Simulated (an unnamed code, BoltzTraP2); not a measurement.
**Band extrema and thermoelectric coefficients of AgI**

Wanted: the gap, valleys, effective masses and constant-relaxation-time transport of AgI.

Method: DFT LDA, scalar-relativistic, plane waves, PAW, in the unnamed code.

The database entry behind the starting cell differs from later determinations by our own check (about 0.3 % short), so it need not match the best structure at ambient conditions.

## (1) The starting structure

The structure is cubic, space group F-43m (No. 216). Conventional cell: a = 6.473 Å, b = 6.473 Å, c = 6.473 Å, α = 90.00°, β = 90.00°, γ = 90.00°. Nearest to Ag lie 4 I at 2.80 Å. Nearest to I lie 4 Ag at 2.80 Å. Farther neighbours and most contacts between anions are not listed.

## (2) A first look on a coarse mesh

A coarse mesh with broad smearing shows cheaply whether there is a gap and how far the cell is from rest. The later settings follow from it.

input.yaml

```yaml
crystal:
  lattice:
    - [0.0, 3.2365, 3.2365]
    - [3.2365, 0.0, 3.2365]
    - [3.2365, 3.2365, 0.0]
  atoms:
    - { symbol: Ag, position: [0.0, 0.0, 0.0] }
    - { symbol: I, position: [0.75, 0.75, 0.75] }
kpoints:
  mp_grid: { grid: [6, 6, 6] }
hamiltonian:
  xc: lda
scf:
  occupations: { method: gaussian, width: 0.1 }
output:
  forces: true
  stress: true
  eigenvalues: true
```

Launch:

```console
> dft run input.yaml --threads 2 --pin off --max-ram 5120MiB --backend cpu --events-out ev --progress --plain --runs-dir out
```

Numbers of over 12 decimals in the logs are rounded to 6 here.

Output:

```text
Engine: dft, aarch64-unknown-linux-gnu
Pseudopotentials: kind: paw
Pseudopotential: Ag, paw, valence charge 19, recommended cutoff 420 eV (normal), Ag.paw
Pseudopotential: I, paw, valence charge 17, recommended cutoff 420 eV (normal), I.paw
Functional definition: SPW92
  exchange = slater_x
  correlation = pw_c
Crystal: 2 atoms, lattice volume = 67.804 Å³
Basis set: ecut = 420 eV, 1363 PW (Γ)
Bands: 22, of which v1, the nominal top of the filled ones, is band 18 counted from 1 (17 counted from 0)
Symmetry: 24 space group operations
Space group: F-43m (ITA 216), of the structure as read, at distance tolerance 4.1e-5 Å
k-points: 16 of 216 (time reversal used)
Non-local potential: Ag, projectors of the file, l = 0: 3, l = 1: 2, l = 2: 2, l = 3: 1
Non-local potential: I, projectors of the file, l = 0: 2, l = 1: 2, l = 2: 2, l = 3: 2
PAW form: soft (Blöchl's): semilocal exchange-correlation on the pseudo side does not see the compensation charge
PAW frozen core: Ag, regenerated for the run's functional, and the local potential with it (the file was generated under x = pbe(κ = 0.804, μ = 0.219515), c = pbe(β = 0.066725))
PAW frozen core: I, regenerated for the run's functional, and the local potential with it (the file was generated under x = pbe(κ = 0.804, μ = 0.219515), c = pbe(β = 0.066725))
PAW one-centre angular grid: Ag, 590 points (default); XC on 64 Gauss nodes
PAW one-centre angular grid: I, 590 points (default); XC on 64 Gauss nodes
Initial density: superposition of atomic densities (neutral atoms: chi_scale 0, normalization atom), corrected by the library's trained network
Initial wavefunctions: pseudopotential atomic-orbital guess
Functional: x = slater, c = lda
SCF iter   1: F=—  HF=-14814.289415 eV  |F-HF|=—  |Δ(HF+E_count)|=         —  Δρ=7.28e-3  dr2=2.83e-2  ethr=1.77e-3  ⟨swp⟩=6.6  Hψ=1719  notcnv=0
preconditioner: auto → none  [insulator: Δε(μ)=0.977 eV  Ē_g=9.487 eV  σ=0.100 eV  W_gap=1.00  n_scr=14 (ndim 8)  ℏωp=19.1 eV  f_vac=0.216  D(μ)=0.00/eV (n_scr^D=0)  ε∞_Penn≈5.1]
SCF iter   2: F=—  HF=-14814.282457 eV  |F-HF|=—  |Δ(HF+E_count)|=   6.96e-3  Δρ=3.54e-3  dr2=5.55e-3  ethr=7.85e-5  ⟨swp⟩=2.0  Hψ=766  notcnv=0
SCF iter   3: F=—  HF=-14814.281123 eV  |F-HF|=—  |Δ(HF+E_count)|=   1.33e-3  Δρ=1.59e-3  dr2=8.05e-4  ethr=1.54e-5  ⟨swp⟩=2.0  Hψ=606  notcnv=0
SCF iter   4: F=—  HF=-14814.281011 eV  |F-HF|=—  |Δ(HF+E_count)|=   1.12e-4  Δρ=5.29e-4  dr2=8.83e-5  ethr=2.24e-6  ⟨swp⟩=2.0  Hψ=427  notcnv=0
SCF iter   5: F=—  HF=-14814.281017 eV  |F-HF|=—  |Δ(HF+E_count)|=   6.38e-6  Δρ=5.67e-5  dr2=1.38e-6  ethr=2.45e-7  ⟨swp⟩=2.0  Hψ=488  notcnv=0
SCF iter   6: F=-14814.281017 eV  HF=-14814.281017 eV  |F-HF|=2.53e-8  |Δ(HF+E_count)|=   8.64e-8  Δρ=9.83e-6  dr2=4.24e-8  ethr=2.78e-10  ⟨swp⟩=5.2  Hψ=1839  notcnv=0
SCF 1 converged in 6 iterations: F = -14814.281017 eV  dr2 = 4.24e-8
  greatest PAW one-centre occupation: 1.002 electrons in one spin orbital (limit 2), on the Ag atom at site 0 (counted from 0), in its partial waves of l = 0
SCF converged after 6 iterations
Free energy (F): -14814.281017 eV
Harris-Foulkes:  -14814.281017 eV  (|F-HF|=2.53e-8)
Internal energy: -14814.281017 eV  (E = F + TS)
E sigma→0 (E₀):  -14814.281017 eV
Fermi energy:    7.163824 eV
--- Per-component energies (eV) ---
  E_band       = -787.036576
  E_kinetic    = 717.812458
  E_local      = -5497.354532  (includes V_loc(G=0)·N_el)
  E_nonlocal   = 3.399408
  E_hartree    = 2593.632849
  E_xc         = -309.388000
  E_vxc        = -361.224430  (∫ρ·V_xc dr)
  E_paw        = -8432.880863  (= ΣΔE_a)
  E_vpaw       = -836.951989  (= ΣTr[D̂ρ^β])
  E_aug_tail   = 0.000291  (compensation charges beyond the density's cutoff)
  E_ewald      = -3891.008651
  E_core_change = 1.506023  (= ΣΔE_core)
  E_smearing   = -0.000000  (= −TS)
  E_closure    = 0.000000  (closes the sum)
  Σ components = -14814.281017   (vs F -14814.281017, Δ=0.00e0)
--- Forces (eV/Å), atoms counted from 1 ---
  atom   1  Ag    -0.00000000     0.00000000    -0.00000000
  atom   2  I      0.00000000    -0.00000000     0.00000000
  max |Σ_I F_I| component: 9.25e-18 eV/Å
--- Stress (GPa, compression-positive) ---
       -2.059412      -0.000000      -0.000000
       -0.000000      -2.059412       0.000000
       -0.000000       0.000000      -2.059412
  P = ⅓ Tr σ = -2.0594 GPa (-20.594 kbar)
--- Band table (eV; the first three rows and the last of 16) ---
  k-point 0: bands = [... 14 lower, 3.4842, 6.6318, 6.6318, 6.6318, 7.6856, 12.2714, 12.2714, 12.2714]
  k-point 1: bands = [... 14 lower, 3.4786, 5.5377, 6.4384, 6.4384, 8.6299, 11.9745, 12.5549, 12.5549]
  k-point 2: bands = [... 14 lower, 3.4915, 4.2434, 6.0695, 6.0695, 9.1595, 12.7225, 12.7998, 12.7998]
  k-point 15: bands = [... 14 lower, 3.7352, 3.7383, 4.5133, 4.9146, 10.9840, 10.9995, 13.7803, 13.9145]
```

The job ended after 1.1 s (2 threads of Arm Neoverse V2, shared host; peak memory 0.3 GiB; 1.9 s of CPU time).

Numbers from this step:

```
free energy                         : -14814.2810 eV
pressure                            : -2.059 GPa
energy per atom                     : -7407.1405 eV
volume per atom                     : 33.90 Å³
VBM k                               : 0, 0, 0
CBM k                               : 0, 0, 0
gap on the ground-state mesh        : 1.054 eV
direct gap on the ground-state mesh : 1.054 eV
```

The cell starts stretched (-2.1 GPa), and the mesh shows a gap of 1.05 eV.

## (3) Relaxing the structure

Band edges move by tens of meV for each per cent of volume, so cell and ions are relaxed before anything is read from the bands.

input.yaml, the sections that differ from step 2:

```yaml
kpoints:
  mp_grid: { grid: [8, 8, 8] }
scf:
  occupations: { method: gaussian, width: 0.02 }
output:
  forces: true
  stress: true
  eigenvalues: true
  write_density: true
  write_potential: true
  elf: true
  volumetric_format: npy
relax:
  adjacent_minimum: "off"
  f_tol: 0.005
  max_steps: 80
  cell: { stress_tol: 0.05 }
# crystal, hamiltonian: as in step 2
```

Output:

```text
[...]
Crystal: 2 atoms, lattice volume = 67.804 Å³
Basis set: ecut = 420 eV, 1363 PW (Γ)
Bands: 22, of which v1, the nominal top of the filled ones, is band 18 counted from 1 (17 counted from 0)
Symmetry: 24 space group operations
[...]
k-points: 29 of 512 (time reversal used)
[...]
SCF iter   1: F=—  HF=-14814.291032 eV  |F-HF|=—  |Δ(HF+E_count)|=         —  Δρ=7.31e-3  dr2=2.86e-2  ethr=1.77e-3  ⟨swp⟩=6.7  Hψ=3176  notcnv=0
[...]
SCF iter   6: F=-14814.282480 eV  HF=-14814.282480 eV  |F-HF|=2.00e-8  |Δ(HF+E_count)|=   9.68e-8  Δρ=9.53e-6  dr2=3.73e-8  ethr=2.78e-10  ⟨swp⟩=8.5  Hψ=4703  notcnv=0
SCF 1 converged in 6 iterations: F = -14814.282480 eV  dr2 = 3.73e-8
[...]
relax step   1: F+E_penalty+E_count = -14814.28247989 eV  Δ(F+E_penalty+E_count) = +0.000e0 eV  max|allowed force component| = 5.089e-17 eV/Å  Δτ_max = 0.0000 Å  P = -2.072 GPa  Ω = 67.804 Å³  (6 SCF iters, dr2 threshold 1.00e-7 eV, accepted)
Crystal: 2 atoms, lattice volume = 62.943 Å³
Basis set: ecut = 420 eV, 1243 PW (Γ)
[...]
iter 1 solved again at ethr=8.53e-6 eV; its pass at ethr=3.10e-3 eV (dr2=3.07e-3 eV) is discarded
[...]
SCF iter   6: F=-14814.307710 eV  HF=-14814.307710 eV  |F-HF|=1.73e-9  |Δ(HF+E_count)|=   8.43e-8  Δρ=2.96e-6  dr2=2.70e-9  ethr=5.56e-10  ⟨swp⟩=8.3  Hψ=3627  notcnv=0
SCF 2 converged in 6 iterations: F = -14814.307710 eV  dr2 = 2.70e-9
relax step   2: F+E_penalty+E_count = -14814.30770952 eV  Δ(F+E_penalty+E_count) = -2.523e-2 eV  max|allowed force component| = 1.214e-17 eV/Å  Δτ_max = 0.0000 Å  P = +0.684 GPa  Ω = 62.943 Å³  energy of the carried Pulay correction = +7.993e-4 eV  (6 SCF iters, dr2 threshold 2.00e-7 eV, accepted)
Crystal: 2 atoms, lattice volume = 64.083 Å³
[...]
SCF iter   5: F=-14814.309588 eV  HF=-14814.309588 eV  |F-HF|=5.06e-9  |Δ(HF+E_count)|=   2.41e-7  Δρ=5.99e-6  dr2=1.08e-8  ethr=5.56e-10  ⟨swp⟩=10.2  Hψ=4579  notcnv=0
SCF 3 converged in 5 iterations: F = -14814.309588 eV  dr2 = 1.08e-8
relax step   3: F+E_penalty+E_count = -14814.30958818 eV  Δ(F+E_penalty+E_count) = -1.879e-3 eV  max|allowed force component| = 5.782e-18 eV/Å  Δτ_max = 0.0000 Å  P = -0.087 GPa  Ω = 64.083 Å³  energy of the carried Pulay correction = +6.065e-4 eV  (5 SCF iters, dr2 threshold 2.00e-7 eV, accepted)
[...]
relax step   4: F+E_penalty+E_count = -14814.30964710 eV  Δ(F+E_penalty+E_count) = -5.892e-5 eV  max|allowed force component| = 8.095e-18 eV/Å  Δτ_max = 0.0000 Å  P = -0.003 GPa  Ω = 63.952 Å³  energy of the carried Pulay correction = +6.285e-4 eV  (4 SCF iters, dr2 threshold 1.90e-8 eV, accepted)
[...]
SCF iter   6: F=-14814.308958 eV  HF=-14814.308958 eV  |F-HF|=7.28e-12  |Δ(HF+E_count)|=  2.55e-11  Δρ=7.38e-8  dr2=1.07e-12  ethr=1.00e-12  ⟨swp⟩=7.0  Hψ=3175  notcnv=0
SCF 5 converged in 6 iterations: F = -14814.308958 eV  dr2 = 1.07e-12
relax step   5: F+E_penalty+E_count = -14814.30895811 eV  Δ(F+E_penalty+E_count) = +6.890e-4 eV  max|allowed force component| = 8.095e-18 eV/Å  Δτ_max = 0.0000 Å  P = +0.000 GPa  Ω = 63.952 Å³  stress off target by 4.14e-4 GPa  SCF on the basis re-selected at this cell (its energy is not comparable with the rows above)  (6 SCF iters)
basis re-selected at this cell: Δ(F+E_penalty+E_count) = +6.890e-4 eV, ΔP = +0.003 GPa vs the last step (what re-selecting the basis moved, of the pressure what is left beyond the Pulay correction that the steps carried, after the strain that the cell walked since its last selection, with what the two solves' SCF thresholds leave and, on support functions, any second-order correction that the steps lacked; it is no m [...]
SCF converged after 6 iterations
Free energy (F): -14814.308958 eV
[...]
Internal energy: -14814.308958 eV  (E = F + TS)
E sigma→0 (E₀):  -14814.308958 eV
Fermi energy:    8.066644 eV
[...]
--- Stress (GPa, compression-positive) ---
        0.000414      -0.000000      -0.000000
       -0.000000       0.000414       0.000000
       -0.000000      -0.000000       0.000414
  P = ⅓ Tr σ = 0.0004 GPa (0.004 kbar)
--- Band table (eV; the first three rows and the last of 29) ---
  k-point 0: bands = [... 14 lower, 4.1127, 7.5376, 7.5376, 7.5376, 8.5953, 13.0774, 13.0774, 13.0774]
  k-point 1: bands = [... 14 lower, 4.1078, 6.7315, 7.4084, 7.4084, 9.2972, 12.8490, 13.2686, 13.2686]
  k-point 2: bands = [... 14 lower, 4.1076, 5.6046, 7.1111, 7.1111, 9.9380, 13.0692, 13.5776, 13.5776]
  k-point 28: bands = [... 14 lower, 4.3566, 4.4926, 5.0363, 5.6698, 12.3454, 12.5238, 13.7625, 14.3601]
--- Relaxed structure (4 steps of the walk, 4 accepted, 1 SCFs on fresh bases) ---
  F+E_penalty+E_count = -14814.30895811 eV   max|allowed force component| = 8.095e-18 eV/Å   (the final SCF, on the basis selected at the relaxed cell)
  cell:  # Å, volume = 63.9522 Å³
    - [0, 3.174012, 3.174012]
    - [3.174012, 0, 3.174012]
    - [3.174012, 3.174012, 0]
  atoms:
    - { symbol: Ag, position: [0, 0, 0] }
    - { symbol: I, position: [0.75, 0.75, 0.75] }
```

It took 11 s on 2 threads; peak memory 0.37 GiB.

Relaxation path:

```
step  energy less that of the first step (eV)  largest force component (eV/Å)  pressure (GPa)  volume (Å³)
   1                                   0.0000                          0.0000           -2.07        67.80
   2                                  -0.0252                          0.0000            0.68        62.94
   3                                  -0.0271                          0.0000           -0.09        64.08
   4                                  -0.0272                          0.0000            0.00        63.95
  5*                                  -0.0265                          0.0000            0.00        63.95
```

Relaxation steps marked * repeat the geometry before them on a plane-wave basis chosen anew for their cell, so energy and pressure can jump there.

Forces are held to the 24 operations that the run works with; a distortion that breaks them can't arise in this run.

```
conventional cell, symmetrised  before  after  change
                         a (Å)   6.473  6.348  -1.9 %
                         b (Å)   6.473  6.348  -1.9 %
                         c (Å)   6.473  6.348  -1.9 %
              volume (Å³/atom)   33.90  31.98  -5.7 %
```

Final coordinates:

```xyz
2
Lattice="0.0000 3.1740 3.1740 3.1740 0.0000 3.1740 3.1740 3.1740 0.0000" Properties=species:S:1:pos:R:3 pbc="T T T"
Ag    0.0000    0.0000    0.0000
I     4.7610    4.7610    4.7610
```

This step gave:

```yaml
free_energy: -14814.3090 eV
pressure: 4.14e-4 GPa
energy_per_atom: -7407.1545 eV
volume_per_atom: 31.98 Å³
gap_on_the_ground_state_mesh: 1.058 eV
direct_gap_on_the_ground_state_mesh: 1.058 eV
```

Electrostatic potential energy in the ac plane of a cell with a along [110], b along [-110] and c along [001] of the cube at fractional y = 0.000, with atoms of Ag and I within 0.2 Å of it. With pseudopotentials it is smooth inside the atoms' cores, unlike the true potential.

Values in eV, 9 rows by 16 columns, each cell a mean:
```
-23  -8   9  12  12  11  -1 -21 -23  -8   9  12  12  11  -1 -21
  4   9  12  13  13  12  10   5   4   9  12  13  13  12  10   5
 12  12  13  13  13  13  12  12  12  12  13  13  13  13  12  12
 13  13  13  12  12  13  13  13  13  13  13  12  12  13  13  13
 13  12  11  10   9  11  12  13  13  12  11  10   9  11  12  13
 12  11   3  -7  -7  -1  10  12  12  11   3  -7  -7  -1  10  12
 11   9  -7   5  10  -9   6  11  11   9  -7   5  10  -9   6  11
 -3   4  -2  -7  -5  -6   5  -1  -3   4  -2  -7  -5  -6   5  -1
-26 -12   7   6   5   8  -4 -24 -26 -12   7   6   5   8  -4 -24
```
Columns run along a (9.0 Å; values clipped at the 3rd and 97th percentile), rows up along c (6.3 Å), edges of the conventional cell, whose origin can differ from the input's. Atoms in or near the plane, at fractional coordinates: Ag at (0.50, 0.00), Ag at (0.00, 0.00), I at (0.75, 0.25), I at (0.25, 0.25).

Valence density in the ac plane of a cell with a along [110], b along [-110] and c along [001] of the cube at fractional y = 0.000, with atoms of Ag and I within 0.2 Å of it. It is the smooth field of the valence electrons, not physical close to the nuclei.

Ten steps, logarithmic in the rise over the least value, from '0' (0 e/Å³) to '9' (18 e/Å³), each cell a mean:
```
9841000002589963100001369
7531000001357642000000246
3210000000123321000000123
1000000000001100000000001
0000000000000000000000000
0000000000000000000000000
0000000000000000000000000
0000000000000000000000000
0000011100000000011100000
0001122211000000122221000
0001345431000001235532100
0012478742100001368863100
0013589853100012379973210
1112478742111112368863211
5322345432245432235532234
8742222222478752222222258
9852111112589973111111379
```
Columns run along a (9.0 Å), rows up along c (6.3 Å), edges of the conventional cell, whose origin can differ from the input's. Atoms in or near the plane, at fractional coordinates: Ag at (0.50, 0.00), Ag at (0.00, 0.00), I at (0.75, 0.25), I at (0.25, 0.25).

ELF in the ac plane of a cell with a along [110], b along [-110] and c along [001] of the cube at fractional y = 0.000, with atoms of Ag and I within 0.2 Å of it. It is the smooth field of the valence electrons, not physical close to the nuclei.

Ten even steps from '_' (0.01) to '@' (0.80), each cell a mean:
```
@@##==::..::::::..::==##@@%%**--::..::::..::--**%%
**++--::..______..::--++**++==::....____....::==**
--::::..__________..::::----::::..________..::::--
......______________............____________......
..______________________..________________________
__________________________________________________
__________________________________________________
________..::::::..________________..::::..________
______::==******==::__________..--++****++--..____
____--**%%%%%%%%%%**--______..==##%%%%%%%%##==..__
__..++%%%%##**##%%%%++..____--##%%########%%##--__
__::**%%##==--==##%%**::__..==%%%%**----**%%%%==..
..::**%%**--==--**%%**::....==####==----++####==..
::::==####==--==####==::::::::**##**----**%%**::::
==--::++####**####++::--====::--############--::==
##**----**%%%%%%**----**####==::==##%%%%##==::==##
@@##==::--**##++--::==##@@@@**--::==****==::--**@@
```
Columns run along a (9.0 Å), rows up along c (6.3 Å), edges of the conventional cell, whose origin can differ from the input's. Atoms in or near the plane, at fractional coordinates: Ag at (0.50, 0.00), Ag at (0.00, 0.00), I at (0.75, 0.25), I at (0.25, 0.25).

## (4) Tight relaxation

The runs that follow take small differences, which need a base closer to rest than an ordinary relaxation gives.

input.yaml

```yaml
crystal:
  lattice:
    - [0.0, 3.1740117259, 3.1740117259]
    - [3.1740117259, 0.0, 3.1740117259]
    - [3.1740117259, 3.1740117259, 0.0]
  atoms:
    - { symbol: Ag, position: [0.0, 0.0, 0.0] }
    - { symbol: I, position: [0.75, 0.75, 0.75] }
kpoints:
  mp_grid: { grid: [8, 8, 8] }
hamiltonian:
  xc: lda
scf:
  occupations: { method: fixed }
output:
  forces: true
  stress: true
  eigenvalues: true
relax:
  adjacent_minimum: "off"
  f_tol: 0.001
  max_steps: 60
  cell: { stress_tol: 0.01 }
```

Output:

```text
[...]
Crystal: 2 atoms, lattice volume = 63.952 Å³
Basis set: ecut = 420 eV, 1243 PW (Γ)
Bands: 22, of which v1, the nominal top of the filled ones, is band 18 counted from 1 (17 counted from 0)
Symmetry: 24 space group operations
[...]
k-points: 29 of 512 (time reversal used)
[...]
k-point 28: bands = [... 14 lower, 4.3566, 4.4926, 5.0363, 5.6698, 12.3454, 12.5238, 13.7625, 14.3601]
--- Relaxed structure (1 steps of the walk, 1 accepted, 1 SCFs on fresh bases) ---
[...]
cell:  # Å, volume = 63.9522 Å³
    - [0.0, 3.1740117259, 3.1740117259]
    - [3.1740117259, 0.0, 3.1740117259]
    - [3.1740117259, 3.1740117259, 0.0]
  atoms:
    - { symbol: Ag, position: [0.0, 0.0, 0.0] }
    - { symbol: I, position: [0.75, 0.75, 0.75] }
[key lines of the parts left out:]
SCF converged after 7 iterations
Free energy (F): -14814.308958 eV
Fermi energy:    7.537612 eV
P = ⅓ Tr σ = 0.0004 GPa (0.004 kbar)
```

Elapsed: 4.3 s, on 2 threads; peak memory 0.35 GiB.

Little changed from the start: no atom moved by 0.005 Å and no cell edge by 0.1 %.

[end of part 1 of 4]

[Launcher and loader lines and one remark on files are left out of these logs.]

[Logs are printed without paths, hosts, clocks, repeated set-up lines and the standing remarks that a program may print on its own settings, such as how far it seeks lower states.]

[Hosts, paths, dates, database ids (printed as entryN), source tags and the programs' standing remarks are cut or masked in the printed files.]
